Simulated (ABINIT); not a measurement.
## A GW run on VBiO4 (Clinobisvanite) in ABINIT, with inputs changed

A base run on VBiO4 (Clinobisvanite), then changed inputs.

Calculated with ABINIT 10.8.3; LDA and many-body steps on it, plane waves.

### 1. The structure

Symmetry: C2/c, No. 15, monoclinic system. The conventional cell has a = 7.247 Å, b = 11.697 Å, c = 5.090 Å, α = 90.00°, β = 134.22°, γ = 90.00°. V has 4 O at 1.69 to 1.77 Å nearest. Bi has 8 O at 2.35 to 2.63 Å nearest. Nearest to O lie 1 V at 1.77 Å and 2 Bi at 2.35 to 2.37 Å. O has 1 V at 1.69 Å and 2 Bi at 2.52 to 2.63 Å nearest. Farther neighbours and most contacts between anions are not listed.

The cell and positions come from the Crystallography Open Database and are kept as given unless a step says otherwise. Spin-orbit coupling is left out unless a step names it.

### 2. Screening, 2×2×2 mesh, 94 bands, screening to 76.2 eV

This step: ABINIT 10.8.3; RPA screening on LDA, plane waves, norm-conserving pseudopotentials.

The RPA dielectric matrix is built and inverted for each q.

run.abi

```
acell 3*1.0 Angstrom
rprim 
  3.623583094700 -5.848600000000 0.000000000000
  3.623583094700 5.848600000000 0.000000000000
  -3.550011012700 0.000000000000 3.647394391800
ntypat 3
znucl 23 83 8
natom 12
typat 1 1 2 2 3 3 3 3 3 3 3 3
xred 
  0.870000000000 0.130000000000 0.750000000000
  0.130000000000 0.870000000000 0.250000000000
  0.366500000000 0.633500000000 0.750000000000
  0.633500000000 0.366500000000 0.250000000000
  0.938300000000 0.354700000000 0.638800000000
  0.645300000000 0.061700000000 0.861200000000
  0.061700000000 0.645300000000 0.361200000000
  0.354700000000 0.938300000000 0.138800000000
  0.811300000000 0.709900000000 0.879600000000
  0.290100000000 0.188700000000 0.620400000000
  0.188700000000 0.290100000000 0.120400000000
  0.709900000000 0.811300000000 0.379600000000
pp_dirpath "pseudos"
pseudos "V.upf, Bi.upf, O.upf"
ecut 38
ngkpt 2 2 2
nshiftk 1
shiftk 0 0 0
kptopt 1
chksymbreak 0
istwfk *1
occopt 1
irdwfk 1
optdriver 3
nband 94
ecuteps 2.8
inclvkb 2
awtr 1
symchi 1
indata_prefix "in"
outdata_prefix "out"
tmpdata_prefix "tmp"
fftgw 31
```

Command:

```console
$ OMP_NUM_THREADS=1 mpirun -n 8 abinit run.abi > log
```

What it wrote:

```text
.Version 10.8.3 of ABINIT. v10.8.2 released Aug 2026.

 Symmetries : space group C2/c (# 15); Bravais mC (1-face-center monocl.)
[... echo of the input left out ...]
== DATASET  1 ==================================================================
-   mpi_nproc: 8, omp_nthreads: 1 (-1 if OMP is not activated)

--- !DatasetInfo
iteration_state: {dtset: 1, }
dimensions: {natom: 12, nkpt: 6, mband: 94, nsppol: 1, nspinor: 1, nspden: 1, mpw: 11686, }
cutoff_energies: {ecut:  38.0, pawecutdg:  -1.0, }
electrons: {nelect:   1.04000000E+02, charge:   0.00000000E+00, occopt:   1.00000000E+00, tsmear:   1.00000000E-02, }

 SCREENING: Calculation of the susceptibility and dielectric matrices

 Based on a program developped by R.W. Godby, V. Olevano, G. Onida, and L. Reining.
 Incorporated in ABINIT by V. Olevano, G.-M. Rignanese, and M. Torrent.
.Using double precision arithmetic ; gwpc =  8

[... cell and pseudopotentials left out ...]
--------------------------------------------------------------------------------

 ==== K-mesh for the wavefunctions ====
 Number of points in the irreducible wedge :     6
[... list of points left out ...]
 Together with  4 symmetry operations and time-reversal symmetry
 yields     8 points in the full Brillouin Zone.

 ==== Q-mesh for the screening function ====
 Number of points in the irreducible wedge :     6
[... list of points left out ...]
 Together with  4 symmetry operations and time-reversal symmetry
 yields     8 points in the full Brillouin Zone.

 setmesh: FFT mesh size selected  =    50x   50x   40
          total number of points  =       100000

 vcoul_init : cutoff-mode = AUXILIARY_FUNCTION
 q-points for optical limit:   1
     1)      0.000010    0.000020    0.000030

- screening: taking advantage of time-reversal symmetry
- Maximum band index for partially occupied states nbvw = 52
- Remaining bands to be divided among processors   nbcw = 42
- Number of bands treated by each node ~5

 Number of electrons calculated from density =  104.0000; Expected =  104.0000
 average of density, n =  0.099686
 r_s =    1.3379
 omega_plasma =   30.4560 [eV]

 calculating chi0 at frequencies [eV] :
  1    0.000000E+00    0.000000E+00
  2    0.000000E+00    3.045598E+01

--------------------------------------------------------------------------------
  q-point number  1        q = ( 0.000000, 0.000000, 0.000000) [r.l.u.]
--------------------------------------------------------------------------------
[... chi0 elements left out ...]
 For q-point:  0.000010 0.000020 0.000030
  dielectric constant =   7.6377
  dielectric constant without local fields =   8.7657

  Average fulfillment of the sum rule on Im[epsilon] for q-point    1 :     24.79  [%]
[... wings left out ...]
  q-point number  2        q = ( 0.500000, 0.000000, 0.000000) [r.l.u.]
--------------------------------------------------------------------------------
[... chi0 elements left out ...]
  Average fulfillment of the sum rule on Im[epsilon] for q-point    2 :     31.14  [%]

 [... 4 further q-points ...]
```

It took 80 s on 8 MPI ranks of Intel Xeon 6975P-C (Granite Rapids), shared host; peak memory 6.1 GiB; 11 min of CPU time.

This step gave:

* ε∞ with local fields, on this mesh, along the program's q direction: 7.638
* the same without local fields: 8.766
* plasma frequency: 30.46 eV
* plane waves in the screening matrix: 237

Local fields lower ε∞ by 13 %. On a Γ-centred mesh this coarse the value itself is usually too large, while a short band sum pulls it down.

### 3. Base

The self-energy is evaluated for the states that the input lists, and the levels follow from it, in one-shot runs by the linearised quasiparticle equation.

This step: G0W0 on LDA, plane waves, norm-conserving pseudopotentials.

Edit run.abi of step 2 so:

```diff
@@ -33,8 +33,19 @@
 irdwfk 1
-optdriver 3
+optdriver 4
 nband 94
+gwcalctyp 0
+ecutsigx 38
+symsigma 1
+nkptgw 3
+kptgw 
+  0.5000000000 0.0000000000 0.0000000000
+  0.5000000000 0.0000000000 0.5000000000
+  0.0000000000 0.0000000000 0.0000000000
+bdgw 
+  51 54
+  51 54
+  51 54
 ecuteps 2.8
-inclvkb 2
-awtr 1
-symchi 1
+irdscr 1
+ppmodel 1
 indata_prefix "in"
```

What it wrote:

```text
.Version 10.8.3 of ABINIT. v10.8.2 released Aug 2026.

 Symmetries : space group C2/c (# 15); Bravais mC (1-face-center monocl.)
[... echo of the input left out ...]
== DATASET  1 ==================================================================
-   mpi_nproc: 8, omp_nthreads: 1 (-1 if OMP is not activated)

--- !DatasetInfo
iteration_state: {dtset: 1, }
dimensions: {natom: 12, nkpt: 6, mband: 94, nsppol: 1, nspinor: 1, nspden: 1, mpw: 11686, }
cutoff_energies: {ecut:  38.0, pawecutdg:  -1.0, }
electrons: {nelect:   1.04000000E+02, charge:   0.00000000E+00, occopt:   1.00000000E+00, tsmear:   1.00000000E-02, }

 SIGMA: Calculation of the GW corrections

 Based on a program developped by R.W. Godby, V. Olevano, G. Onida, and L. Reining.
 Incorporated in ABINIT by V. Olevano, G.-M. Rignanese, and M. Torrent.
.Using double precision arithmetic ; gwpc =  8

[... cell and pseudopotentials left out ...]
--------------------------------------------------------------------------------

 ==== K-mesh for the wavefunctions ====
 Number of points in the irreducible wedge :     6
[... list of points left out ...]
 Together with  4 symmetry operations and time-reversal symmetry
 yields     8 points in the full Brillouin Zone.

 ==== Q-mesh for screening function ====
 Number of points in the irreducible wedge :     6
[... list of points left out ...]
 Together with  4 symmetry operations and time-reversal symmetry
 yields     8 points in the full Brillouin Zone.

 vcoul_init : cutoff-mode = AUXILIARY_FUNCTION
 q-points for optical limit:   1
     1)      0.000010    0.000020    0.000030
 setmesh: FFT mesh size selected  =    50x   50x   40
          total number of points  =       100000

 Number of electrons calculated from density =  104.0000; Expected =  104.0000
 average of density, n =  0.099686
 r_s =    1.3379
 omega_plasma =   30.4560 [eV]

 === KS Band Gaps ===
  >>>> For spin  1
   Minimum direct gap =   2.3812 [eV], located at k-point      :   0.5000  0.0000  0.0000
   Fundamental gap    =   2.3361 [eV], Top of valence bands at :   0.5000  0.0000  0.0000
                                       Bottom of conduction at :   0.5000  0.0000  0.5000
 SIGMA fundamental parameters:
 PLASMON POLE MODEL  1
 number of plane-waves for SigmaX                11655
 number of plane-waves for SigmaC and W            237
 number of plane-waves for wavefunctions         11655
 number of bands                                    94
 number of independent spin polarizations            1
 number of spinorial components                      1
 number of k-points in IBZ                           6
 number of q-points in IBZ                           6
 number of symmetry operations                       4
 number of k-points in BZ                            8
 number of q-points in BZ                            8
 number of frequencies for dSigma/dE                 9
 frequency step for dSigma/dE [eV]                0.25
 number of omega for Sigma on real axis              0
 max omega for Sigma on real axis  [eV]           0.00
 zcut for avoiding poles [eV]                     0.10

 EPSILON^-1 parameters (SCR file):
 dimension of the eps^-1 matrix on file            237
 dimension of the eps^-1 matrix used               237
 number of plane-waves for wavefunctions         11655
 number of bands                                    94
 number of q-points in IBZ                           6
 number of frequencies                               2
 number of real frequencies                          1
 number of imag frequencies                          1

 matrix elements of self-energy operator (all in [eV])

 Perturbative Calculation

--- !SelfEnergy_ee
iteration_state: {dtset: 1, }
kpoint     : [   0.500,    0.000,    0.000, ]
spin       : 1
KS_gap     :    2.381
QP_gap     :    3.864
Delta_QP_KS:    1.482
data: !SigmaeeData |
     Band     E0 <VxcDFT>   SigX SigC(E0)      Z dSigC/dE  Sig(E)    E-E0       E
       51   3.487 -19.792 -23.405   4.484   0.763  -0.311 -19.128   0.665   4.152
       52   3.862 -19.466 -22.624   4.082   0.772  -0.296 -18.753   0.714   4.575
       53   6.243 -20.511 -13.798  -3.856   0.769  -0.301 -18.316   2.196   8.439
       54   6.669 -20.896 -14.131  -3.863   0.763  -0.311 -18.682   2.214   8.883

--- !SelfEnergy_ee
iteration_state: {dtset: 1, }
kpoint     : [   0.500,    0.000,    0.500, ]
spin       : 1
KS_gap     :    2.460
QP_gap     :    3.946
Delta_QP_KS:    1.485
data: !SigmaeeData |
     Band     E0 <VxcDFT>   SigX SigC(E0)      Z dSigC/dE  Sig(E)    E-E0       E
       51   3.479 -19.778 -23.685   4.758   0.759  -0.318 -19.133   0.645   4.124
       52   3.737 -19.271 -22.235   3.882   0.775  -0.291 -18.560   0.711   4.448
[...]
--- !SelfEnergy_ee
iteration_state: {dtset: 1, }
kpoint     : [   0.000,    0.000,    0.000, ]
spin       : 1
KS_gap     :    2.963
QP_gap     :    4.571
Delta_QP_KS:    1.608
data: !SigmaeeData |
     Band     E0 <VxcDFT>   SigX SigC(E0)      Z dSigC/dE  Sig(E)    E-E0       E
[...]
52   3.493 -19.998 -23.969   4.832   0.761  -0.314 -19.343   0.655   4.148
       53   6.456 -20.729 -14.109  -3.680   0.770  -0.299 -18.466   2.263   8.719
       54   6.898 -21.454 -14.654  -3.807   0.764  -0.310 -19.169   2.285   9.183

== END DATASET(S) ==============================================================
================================================================================

 -outvars: echo values of variables after computation  --------
           etotal      0.0000000000E+00
            nband          94
             nkpt           6
          spgroup          15
 [... the other variables as echoed above ...]

 Calculation completed.
```

The job ended after 11 s (8 MPI ranks; peak memory 2.5 GiB).

Numbers from this step:

```
G0W0 gap on the points computed              : 3.819 eV
starting gap on the mesh                     : 2.336 eV
k of the valence top                         : 0.5, 0, 0
k of the conduction bottom                   : 0.5, 0, 0.5
Z at the valence top                         : 0.772
Z at the conduction bottom                   : 0.768
least direct G0W0 gap on the computed points : 3.864 eV
```

The gap on the mesh goes from 2.34 eV to 3.82 eV, a correction of +1.48 eV.

### 4. Scissors in G

Edit run.abi of step 3 so:

```diff
@@ -50,2 +50,3 @@
 ppmodel 1
+mbpt_sciss 1.0 eV
 indata_prefix "in"
```

What it wrote:

```text
.Version 10.8.3 of ABINIT. v10.8.2 released Aug 2026.

 Symmetries : space group C2/c (# 15); Bravais mC (1-face-center monocl.)
[... echo of the input left out ...]
== DATASET  1 ==================================================================
-   mpi_nproc: 8, omp_nthreads: 1 (-1 if OMP is not activated)

--- !DatasetInfo
iteration_state: {dtset: 1, }
dimensions: {natom: 12, nkpt: 6, mband: 94, nsppol: 1, nspinor: 1, nspden: 1, mpw: 11686, }
cutoff_energies: {ecut:  38.0, pawecutdg:  -1.0, }
electrons: {nelect:   1.04000000E+02, charge:   0.00000000E+00, occopt:   1.00000000E+00, tsmear:   1.00000000E-02, }

 SIGMA: Calculation of the GW corrections

 Based on a program developped by R.W. Godby, V. Olevano, G. Onida, and L. Reining.
 Incorporated in ABINIT by V. Olevano, G.-M. Rignanese, and M. Torrent.
.Using double precision arithmetic ; gwpc =  8

[... cell and pseudopotentials left out ...]
--------------------------------------------------------------------------------

 ==== K-mesh for the wavefunctions ====
 Number of points in the irreducible wedge :     6
[... list of points left out ...]
 Together with  4 symmetry operations and time-reversal symmetry
 yields     8 points in the full Brillouin Zone.

 ==== Q-mesh for screening function ====
 Number of points in the irreducible wedge :     6
[... list of points left out ...]
 Together with  4 symmetry operations and time-reversal symmetry
 yields     8 points in the full Brillouin Zone.

 vcoul_init : cutoff-mode = AUXILIARY_FUNCTION
 q-points for optical limit:   1
     1)      0.000010    0.000020    0.000030
 setmesh: FFT mesh size selected  =    50x   50x   40
          total number of points  =       100000

 Number of electrons calculated from density =  104.0000; Expected =  104.0000
[...]
number of plane-waves for wavefunctions         11655
 number of bands                                    94
 number of q-points in IBZ                           6
 number of frequencies                               2
 number of real frequencies                          1
 number of imag frequencies                          1

 matrix elements of self-energy operator (all in [eV])

 Perturbative Calculation

--- !SelfEnergy_ee
iteration_state: {dtset: 1, }
kpoint     : [   0.500,    0.000,    0.000, ]
spin       : 1
KS_gap     :    2.381
QP_gap     :    4.021
Delta_QP_KS:    1.639
data: !SigmaeeData |
     Band     E0 <VxcDFT>   SigX SigC(E0)      Z dSigC/dE  Sig(E)    E-E0       E
       51   3.487 -19.792 -23.405   4.530   0.764  -0.308 -19.091   0.701   4.188
       52   3.862 -19.466 -22.624   4.130   0.774  -0.292 -18.713   0.753   4.615
       53   6.243 -20.511 -13.798  -3.907   0.771  -0.297 -18.119   2.392   8.635
[...]
--- !SelfEnergy_ee
iteration_state: {dtset: 1, }
kpoint     : [   0.500,    0.000,    0.500, ]
spin       : 1
KS_gap     :    2.460
QP_gap     :    4.104
Delta_QP_KS:    1.644
data: !SigmaeeData |
     Band     E0 <VxcDFT>   SigX SigC(E0)      Z dSigC/dE  Sig(E)    E-E0       E
[...]
--- !SelfEnergy_ee
iteration_state: {dtset: 1, }
kpoint     : [   0.000,    0.000,    0.000, ]
spin       : 1
KS_gap     :    2.963
QP_gap     :    4.732
Delta_QP_KS:    1.770
data: !SigmaeeData |
     Band     E0 <VxcDFT>   SigX SigC(E0)      Z dSigC/dE  Sig(E)    E-E0       E
[...]
53   6.456 -20.729 -14.109  -3.732   0.772  -0.296 -18.272   2.457   8.913
       54   6.898 -21.454 -14.654  -3.860   0.766  -0.306 -18.968   2.485   9.384

== END DATASET(S) ==============================================================
================================================================================

 -outvars: echo values of variables after computation  --------
           etotal      0.0000000000E+00
            nband          94
             nkpt           6
          spgroup          15
 [... the other variables as echoed above ...]

 Calculation completed.
```

It took 9.3 s on 8 MPI ranks; peak memory 2.5 GiB.

This step gave:

```
G0W0 gap on the points computed              : 3.978 eV
starting gap on the mesh                     : 2.336 eV
k of the valence top                         : 0.5, 0, 0
k of the conduction bottom                   : 0.5, 0, 0.5
Z at the valence top                         : 0.774
Z at the conduction bottom                   : 0.77
least direct G0W0 gap on the computed points : 4.02 eV
```

### 5. Broadening of the poles

Edit run.abi of step 4 so:

```diff
@@ -50,3 +50,3 @@
 ppmodel 1
-mbpt_sciss 1.0 eV
+zcut 1.0 eV
 indata_prefix "in"
```

What it wrote:

```text
.Version 10.8.3 of ABINIT. v10.8.2 released Aug 2026.

 Symmetries : space group C2/c (# 15); Bravais mC (1-face-center monocl.)
[... echo of the input left out ...]
== DATASET  1 ==================================================================
-   mpi_nproc: 8, omp_nthreads: 1 (-1 if OMP is not activated)

--- !DatasetInfo
iteration_state: {dtset: 1, }
dimensions: {natom: 12, nkpt: 6, mband: 94, nsppol: 1, nspinor: 1, nspden: 1, mpw: 11686, }
cutoff_energies: {ecut:  38.0, pawecutdg:  -1.0, }
[...]
Band     E0 <VxcDFT>   SigX SigC(E0)      Z dSigC/dE  Sig(E)    E-E0       E
[...]
53   6.456 -20.729 -14.109  -3.680   0.770  -0.299 -18.466   2.263   8.719
       54   6.898 -21.454 -14.654  -3.807   0.764  -0.309 -19.168   2.285   9.184

== END DATASET(S) ==============================================================
================================================================================

 -outvars: echo values of variables after computation  --------
           etotal      0.0000000000E+00
            nband          94
             nkpt           6
          spgroup          15
 [... the other variables as echoed above ...]

 Calculation completed.
```

Wall time 10 s (8 MPI ranks); peak memory 2.5 GiB.

Numbers from this step:

```yaml
g0w0_gap_on_the_points_computed: 3.820 eV
starting_gap_on_the_mesh: 2.336 eV
k_of_the_valence_top: 0.5, 0, 0
k_of_the_conduction_bottom: 0.5, 0, 0.5
least_direct_g0w0_gap_on_the_computed_points: 3.864 eV
```

Against G0W0 in ABINIT (2×2×2 mesh, 94 bands, screening to 76.2 eV, Godby-Needs plasmon pole), the gap moves by +0.001 eV.

(Continued in part 2 of 2.)

[Paths, hosts, dates, memory and timing lines, banners, echoed tables and standing remarks are left out of the program output.]

[Logs are printed without paths, hosts, clocks, repeated set-up lines and the standing remarks that a program may print on its own settings, such as how far it seeks lower states.]

[Runs of the session that timed out or met a known fault of the program may be left out.]

[Hosts, paths, dates, database ids (printed as entryN), source tags and the programs' standing remarks are cut or masked in the printed files.]

[G0W0 gaps are taken among the corrected bands and points alone; a level outside them can change the order at an edge.]

[Where the unnamed code stands beside ABINIT at settings called matched, ABINIT's density can come from a denser mesh and the files from another edition; pairs whose starting gaps differed by over 0.03 eV were left out, so agreement reads better than it is.]
